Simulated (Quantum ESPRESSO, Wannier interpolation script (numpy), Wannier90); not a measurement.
# MnPd: intrinsic Hall effects, part 3 of 3

Aim: the intrinsic anomalous Hall and Nernst conductivities of MnPd, and how far they are converged.

Quantum ESPRESSO and Wannier90; PBE, plane waves, spinors with spin–orbit coupling; Wannier interpolation.

So far. Step 2 (Self-consistent run): The run ends ferromagnetic, in the typed pattern.

In doubt: a PseudoDojo file used here is known to give poor structures and forces, which bears on pressures, cells, forces and phonons.

## (9) Sums over the zone

Level of this step: Wannier interpolation of PBE plane-wave DFT on spinors with spin-orbit coupling, PseudoDojo norm-conserving fully relativistic potentials; rigid bands, intrinsic parts; majority spin along the axis (Wannier interpolation script (numpy)).

Now the model is summed over the zone. Several meshes show the convergence; the finer ones use the symmetry of the state to skip equivalent points.

A script takes Wannier90's subspace and gauge as they are, with no iterations of its own, and reads the exact spin matrices. Pairs of states closer than 0.02 eV are damped in the spin and orbital sums (the key broadening serves the optics alone). Meshes are rounded to multiples of the Wannier mesh, and the results are averaged over the point group, which imposes its zeros and equalities. Vectors are given as (σ_yz, σ_zx, σ_xy). The axis is that of the majority spin, which the programs print as a positive magnetization (up less down electrons); the magnetic moment of electrons points against their spin, so papers that count along it give the other sign.

The input, berry.in:

```
seed = w
model = wannier90
reduce_mesh = true
fermi_energy = 17.50577
temperature = 300
threads = 4
electrons = 17
moments = 0.000 -0.000 3.942  0.000 0.000 0.348
meshes = 35 35 28  75 75 60  110 110 88
outer_window = 9.31 61.93
frozen_window = 9.31 20.51
broadening = 0.2
plane = -0.5 -0.5 -0.0  1 0 0  0 1 0
plane_points = 61
node_window = 0.2
node_mesh = 14
```

Command:

```console
python berry.py berry.in
```

The log of the run:

```text
Wannier interpolation of Berry-phase quantities

 bands 74, functions 36, k-points 100 (5 5 4), neighbours 6
 states in the outer window: 69 to 73; frozen: 20 to 24
 subspace: Omega_I = 23.8729 A^2 [...]; least singular value of the projections 2.01e-01; [...]; share on the trial orbitals 0.9923
 total spread 42.0313 A^2
   n      centre (A)                     spread (A^2)
   1    0.0000    0.0000    0.0000     1.6664
   2    0.0000    0.0000    0.0000     1.7305
   3    0.0000    0.0000    0.0000     1.7149
   4    0.0000    0.0000    0.0000     1.7985
   5    0.0000    0.0000    0.0000     1.6321
   6    0.0000    0.0000    0.0000     1.7189
[...]
sums are averaged over 16 operations of the point group (8 with time reversal)
 Fermi level of the model for 17 electrons at 300 K: 17.5023 eV (-3 meV from the typed one)
 model ready after 16 s

 anomalous Hall conductivity at the Fermi level (S/cm)
   mesh            T = 0: yz          zx          xy    |  T: yz          zx          xy       seconds   points summed
   35   35   28          0.0         0.0      -362.7  |         0.0         0.0      -275.9      25.2     34300
   75   75   60          0.0         0.0      -323.9  |         0.0         0.0      -321.0      20.5     28800
  110  110   88          0.0         0.0      -318.2  |         0.0         0.0      -296.0      62.9     93600
 mesh 35 35 28: spin Hall z:xy x:yz y:zx      -1.9     331.5     -56.4; orbital     420.4     168.7    1116.8; Nernst   0.000   0.000  -1.231
 mesh 75 75 60: spin Hall z:xy x:yz y:zx      17.0     269.3     -69.3; orbital     455.2     189.7    1135.1; Nernst   0.000   0.000  -0.103
 mesh 110 110 88: spin Hall z:xy x:yz y:zx       9.6     240.5     -51.0; orbital     447.4     174.5    1131.4; Nernst   0.000   0.000  -0.904
 largest part removed by the averaging on the shifted mesh 35 35 28 (noise of model and mesh): ahc 30, shc 60, ohc 74

 at the Fermi level, T = 300 K: states below 17.000, density of states 0.838 /eV a cell
 anomalous Nernst conductivity yz zx xy (A/(m K)):     0.000     0.000    -0.904
 plasma energies xx yy zz (eV):    5.663    5.663    7.059
 spin moment of the model (muB):    0.000    0.000    4.384
 orbital moment about the atoms (muB):   0.0000   0.0000   0.0529
 spin Hall conductivity ((hbar/e) S/cm); rows current, columns field
   x         0.0        0.0        0.0
             0.0        0.0      240.5
             0.0       51.0        0.0
   y         0.0        0.0     -240.5
             0.0        0.0        0.0
           -51.0        0.0        0.0
   z         0.0        9.6        0.0
            -9.6        0.0        0.0
             0.0        0.0        0.0
 orbital (atom-centred) Hall conductivity ((hbar/e) S/cm); rows current, columns field
   x         0.0        0.0        0.0
             0.0        0.0      174.5
             0.0    -1131.4        0.0
   y         0.0        0.0     -174.5
             0.0        0.0        0.0
          1131.4        0.0        0.0
   z         0.0      447.4        0.0
          -447.4        0.0        0.0
             0.0        0.0        0.0
[...]
curvature map on 61 x 61 points: largest |Omega| x y z (A^2)        0.0        0.0        1.8

 touching points of neighbouring bands within 0.2 eV: 17 found (6 s; the search isn't exhaustive)
    k (fractional)              lower band  E-EF (eV)  Chern number
   0.5000  -0.5000  -0.3496       17      -0.195       +1
   0.4495  -0.3619   0.0000       16       0.121 line or unresolved
  -0.3619   0.4495   0.0000       16       0.121 line or unresolved
   0.5000   0.2310  -0.3827       16      -0.198 line or unresolved
   0.2310  -0.5000  -0.3827       16      -0.198 line or unresolved
   0.5000  -0.2310  -0.3827       16      -0.198 line or unresolved
  -0.2310   0.5000  -0.3827       16      -0.198 line or unresolved
  -0.2285  -0.5000   0.3831       16      -0.196 line or unresolved
  -0.5000  -0.2285   0.3831       16      -0.196 line or unresolved
   0.5000   0.0000  -0.4183       17       0.007       -1
   0.0000   0.5000  -0.4183       17       0.007       -1
  -0.5000   0.0000   0.4183       17       0.007       +1
   0.0000  -0.5000   0.4183       17       0.007       +1
  -0.5000   0.2310   0.3827       16      -0.198 line or unresolved
   0.2310  -0.5000   0.3827       16      -0.198 line or unresolved
  -0.4517  -0.0312   0.5000       17      -0.172 line or unresolved
  -0.0312  -0.4517   0.5000       17      -0.172 line or unresolved

 done after 135 s
```

It took 2.3 min on 4 threads of Intel Xeon Platinum 8375C at 2.90GHz (Ice Lake), shared host; peak memory 0.45 GiB; 8.2 min of CPU time.

The model follows the run's bands within 1.5 eV of the Fermi energy to 18 meV r.m.s. and 78 meV at worst, inside the 50 and 400 meV that were set as limits.

On the meshes from coarse to fine the Hall conductivity along the spin axis at 300 K reads -276, -321 and -296 S/cm. The last step changes it by about 8 %.

On the meshes from coarse to fine the spin Hall component z:xy at 300 K reads -2, 17 and 10 (hbar/e) S/cm. The value is small, and the last step changes it by about 7.

T = 300 K, mesh [110, 110, 88]. Table of anomalous Hall conductivity, xy by shift of the Fermi energy, zero at the neutral filling:

| shift of the Fermi energy (eV) | anomalous Hall conductivity, xy (S/cm) |
| --- | --- |
| -1.50 | -1118 |
| -1.35 | -2730 |
| -1.20 | -2438 |
| -1.05 | -1517 |
| -0.95 | -1180 |
| -0.80 | -509 |
| -0.65 | -235 |
| -0.50 | -329 |
| -0.35 | -330 |
| -0.20 | -349 |
| -0.05 | -359 |
| 0.00 | -296 |
| 0.05 | -248 |
| 0.20 | -327 |
| 0.35 | -370 |
| 0.50 | -403 |
| 0.65 | -510 |
| 0.80 | 75.4 |
| 0.95 | -30.7 |
| 1.05 | -475 |
| 1.20 | -214 |
| 1.35 | -140 |
| 1.50 | -298 |

T = 300 K, mesh [110, 110, 88]. The spin Hall conductivity, z:xy by shift of the Fermi energy, zero at the neutral filling:

| shift of the Fermi energy (eV) | spin Hall conductivity, z:xy ((hbar/e) S/cm) |
| --- | --- |
| -1.50 | 556 |
| -1.35 | 938 |
| -1.20 | 882 |
| -1.05 | 834 |
| -0.95 | 850 |
| -0.80 | 554 |
| -0.65 | 286 |
| -0.50 | 148 |
| -0.35 | 93 |
| -0.20 | 54.8 |
| -0.05 | 16.1 |
| 0.00 | 9.6 |
| 0.05 | 7.8 |
| 0.20 | 1.1 |
| 0.35 | 7.5 |
| 0.50 | 21.1 |
| 0.65 | 0.5 |
| 0.80 | 247 |
| 0.95 | 276 |
| 1.05 | 109 |
| 1.20 | 20.8 |
| 1.35 | 25.4 |
| 1.50 | -24.3 |

Sign(Ω) log10(1 + |Ω|/Å²), Ω along z of the filled states over k along [1.0, 0.0, 0.0] and k along [0.0, 1.0, 0.0].

Ten even steps from '0' (-0.091) to '9' (0.312), each cell a mean:
```
211235976654330033456679532112
035367433322210012223334763530
251333222222211112222222333152
375322222222222222222222223573
883222222222222222222222222388
753222222222222222222222222357
653222222222222222222222222356
532222222222222222222222222235
432222222222222222222222222234
421122222222111111222222221124
101122222222111111222222221101
101122222222111111222222221101
421122222222111111222222221124
432222222222222222222222222234
532222222222222222222222222235
653222222222222222222222222356
753222222222222222222222222357
883222222222222222222222222388
375322222222222222222222223573
251333222222211112222222333152
035367433322210012223334763530
211235976654330033456679532112
```
Columns: k along [1.0, 0.0, 0.0] from -0.5 to 0.5; rows upwards: k along [0.0, 1.0, 0.0] from -0.5 to 0.5.

Touching points found near the Fermi energy:

| k1 | k2 | k3 | lower band of the model | E - EF (eV) | Chern number (0: line or unresolved) |
| --- | --- | --- | --- | --- | --- |
| 0.5 | -0.5 | -0.3496 | 17 | -0.195 | 1 |
| 0.4495 | -0.3619 | 0 | 16 | 0.121 | 0 |
| -0.3619 | 0.4495 | 0 | 16 | 0.121 | 0 |
| 0.5 | 0.231 | -0.3827 | 16 | -0.198 | 0 |
| 0.231 | -0.5 | -0.3827 | 16 | -0.198 | 0 |
| 0.5 | -0.231 | -0.3827 | 16 | -0.198 | 0 |
| -0.231 | 0.5 | -0.3827 | 16 | -0.198 | 0 |
| -0.2285 | -0.5 | 0.3831 | 16 | -0.196 | 0 |
| -0.5 | -0.2285 | 0.3831 | 16 | -0.196 | 0 |
| 0.5 | 0 | -0.4183 | 17 | 0.007 | -1 |
| 0 | 0.5 | -0.4183 | 17 | 0.007 | -1 |
| -0.5 | 0 | 0.4183 | 17 | 0.007 | 1 |
| 0 | -0.5 | 0.4183 | 17 | 0.007 | 1 |
| -0.5 | 0.231 | 0.3827 | 16 | -0.198 | 0 |
| 0.231 | -0.5 | 0.3827 | 16 | -0.198 | 0 |
| -0.4517 | -0.0312 | 0.5 | 17 | -0.172 | 0 |
| -0.0312 | -0.4517 | 0.5 | 17 | -0.172 | 0 |

## (10) Spin Hall conductivity by postw90

postw90 gives one component by its own formula, as a check of size and sign.

The input, w.win:

```
(the same file with)
berry = true
berry_task = shc
shc_method = qiao
berry_kmesh = 20 20 16
shc_alpha = 2
shc_beta = 3
shc_gamma = 1
kubo_adpt_smr = false
kubo_smr_fixed_en_width = 0.1
fermi_energy_min = 16.5058
fermi_energy_max = 18.5058
fermi_energy_step = 0.1
```

Command:

```console
OMP_NUM_THREADS=1 mpirun -n 4 postw90.x w > shc.out
```

The log of the run:

```text
[excerpt: banners, tables of k-points and intermediate centres left out]
                                    SYSTEM
                                    ------
                              Lattice Vectors (Ang)
                    a_1     2.877000   0.000000   0.000000
                    a_2     0.000000   2.877000   0.000000
                    a_3     0.000000   0.000000   3.585000
                   Unit Cell Volume:      29.67351  (Ang^3)
                        Reciprocal-Space Vectors (Ang^-1)
                    b_1     2.183936   0.000000   0.000000
                    b_2     0.000000   2.183936   0.000000
                    b_3     0.000000   0.000000   1.752632
 *----------------------------------------------------------------------------*
 |   Site       Fractional Coordinate          Cartesian Coordinate (Ang)     |
 +----------------------------------------------------------------------------+
 | mn   1   0.00000   0.00000   0.00000   |    0.00000   0.00000   0.00000    |
 | pd   1   0.50000   0.50000   0.50000   |    1.43850   1.43850   1.79250    |
 *----------------------------------------------------------------------------*
 *-------------------------------- POSTW90 -----------------------------------*
 |  Number of Wannier Functions               :                36             |
 |  Number of electrons per state             :                 1             |
 |  Scissor shift applied to conduction bands :             0.000             |
 |  Number of valence bands                   :       not defined             |
 |  Fermi energy     :      21 steps from   16.506 to   18.506 eV             |
 |  Output verbosity (1=low, 5=high)          :                 1             |
 |  Timing Level (1=low, 5=high)              :                 1             |
[... cut ...]
 +----------------------------------------------------------------------------+
 | Completeness relation is fully satisfied [Eq. (B1), PRB 56, 12847 (1997)]  |
 +----------------------------------------------------------------------------+
 |                  b_k Vectors (Ang^-1) and Weights (Ang^2)                  |
 |                  ----------------------------------------                  |
 |            No.         b_k(x)      b_k(y)      b_k(z)        w_b           |
 |            ---        --------------------------------     --------        |
 +----------------------------------------------------------------------------+
 |                           b_k Directions (Ang^-1)                          |
 |                           -----------------------                          |
 |            No.           x           y           z                         |
 |            ---        --------------------------------                     |
 +----------------------------------------------------------------------------+
 Reading restart information from file w.chk :
 written on   at 21:58:28 ... done
 Reading overlaps from w.mmn in get_AA_R
 Reading spin matrices from w.spn in get_SS_R : Created
 Reading spin matrices from w.spn in get_SHC_R : Created
 Reading overlaps from w.mmn in get_SHC_R
 Properties calculated in module  b e r r y
   * Spin Hall Conductivity
     Qiao's SHC (Phys.Rev.B 98.214402)
     Fermi energy scan
 Calculation started
   k-points       wall      diff
 Interpolation grid: 20 20 16
 Using fixed smearing
       fixed smearing width    0.100 eV
 Output data files related to Spin Hall conductivity:
   * w-shc-fermiscan.dat
 All done: postw90 exiting
```

The component asked for, x:yz, has its spin off the axis of the moments.

T = 0 K, mesh [20, 20, 16]. Table of spin Hall conductivity, x:yz by shift of the Fermi energy, zero at the Fermi energy typed for the model:

| shift of the Fermi energy (eV) | spin Hall conductivity, x:yz ((hbar/e) S/cm) |
| --- | --- |
| -1.000 | 903 |
| -0.900 | 527 |
| -0.800 | 472 |
| -0.700 | 488 |
| -0.600 | 276 |
| -0.500 | 233 |
| -0.400 | 143 |
| -0.300 | 605 |
| -0.200 | 212 |
| -0.100 | 62.1 |
| 0.000 | 79.5 |
| 0.100 | -131 |
| 0.200 | 22.3 |
| 0.300 | 349 |
| 0.400 | 92.5 |
| 0.500 | 118 |
| 0.600 | 33.4 |
| 0.700 | 634 |
| 0.800 | 458 |
| 0.900 | 215 |
| 1.000 | 824 |

The scan is centred on the Fermi energy typed for the model. At zero temperature and on this coarse mesh it is a rough check: at zero shift it gives 79.5, and the dense sum at 300 K gave 240 for this component. The two also damp close pairs of states differently (0.1 and 0.02 eV), which matters where spin–orbit splittings are that small.

## (11) A check by hand

The volume an atom is 14.84 Å³, and its cube root, d = 2.46 Å, serves as a length scale. One conductance quantum over that length gives (e²/h)/d = 3.874×10⁻⁵ S / 2.46×10⁻⁸ cm = 1575 S/cm. The computed -296 S/cm is -0.19 of that. For a sample with a resistivity of 50 μΩ cm (σ = 2×10⁴ S/cm, a value assumed for the example) the Hall angle would be -296/20000 = -1.5 %.

## (12) Results

| Quantity | Value |
| --- | --- |
| state | ferromagnetic |
| anomalous Hall conductivity at 300 K (yz, zx, xy) | 0, 0, -296 S/cm |
| anomalous Nernst conductivity at 300 K | 0, 0, -0.9 A/(m K), in doubt |
| spin Hall conductivity z:xy (spin:current,field) at 300 K | 10 (hbar/e) S/cm |
| Wannier functions | 36, miss along the path 18 meV r.m.s. near the Fermi energy |

**Reading.** At 300 K the intrinsic Hall conductivity along the spin axis is -296 S/cm. The spin Hall conductivity z:xy is 10 (hbar/e) S/cm (in doubt, see below). In doubt: the Nernst value (not converged in the mesh; not checked against a second model) and the spin Hall value (its sign changes between the meshes; on the coarsest mesh the averaging over the point group removed a part that isn't small against it). A shift of the Fermi energy by ±0.1 eV moves the largest component between -383 and -248 S/cm. The curvature on the map reaches about 1.8 Å². The search found 5 touching points with a Chern number within 0.2 eV of the Fermi energy; their charges sum to +1, so the list is not whole. In the results only the spin Hall component with the spin along the moments is given; where spin–orbit splittings are small, it also hangs on the damping of close pairs (0.02 eV here). Only the intrinsic part is computed; wherever there are carriers, scattering adds side-jump and skew parts of either sign. The typed magnetic state was kept; it was not shown to be the lowest, and a real sample may order otherwise.

[Logs and program files are shortened in this print: banners, set-up blocks, solver, clock and traceback lines can be left out without a mark of their own.]

[Logs are printed without paths, hosts, clocks, repeated set-up lines and the standing remarks that a program may print on its own settings, such as how far it seeks lower states.]

[Hosts, paths, dates, database ids (printed as entryN), source tags and the programs' standing remarks are cut or masked in the printed files.]

[Where a cell is said to come from a database of computed structures, the database is the Materials Project.]

[Lattice constants of own cells that a recipe calls measured were typed without a cited source.]

[This study's Quantum ESPRESSO runs used version 7.5.]
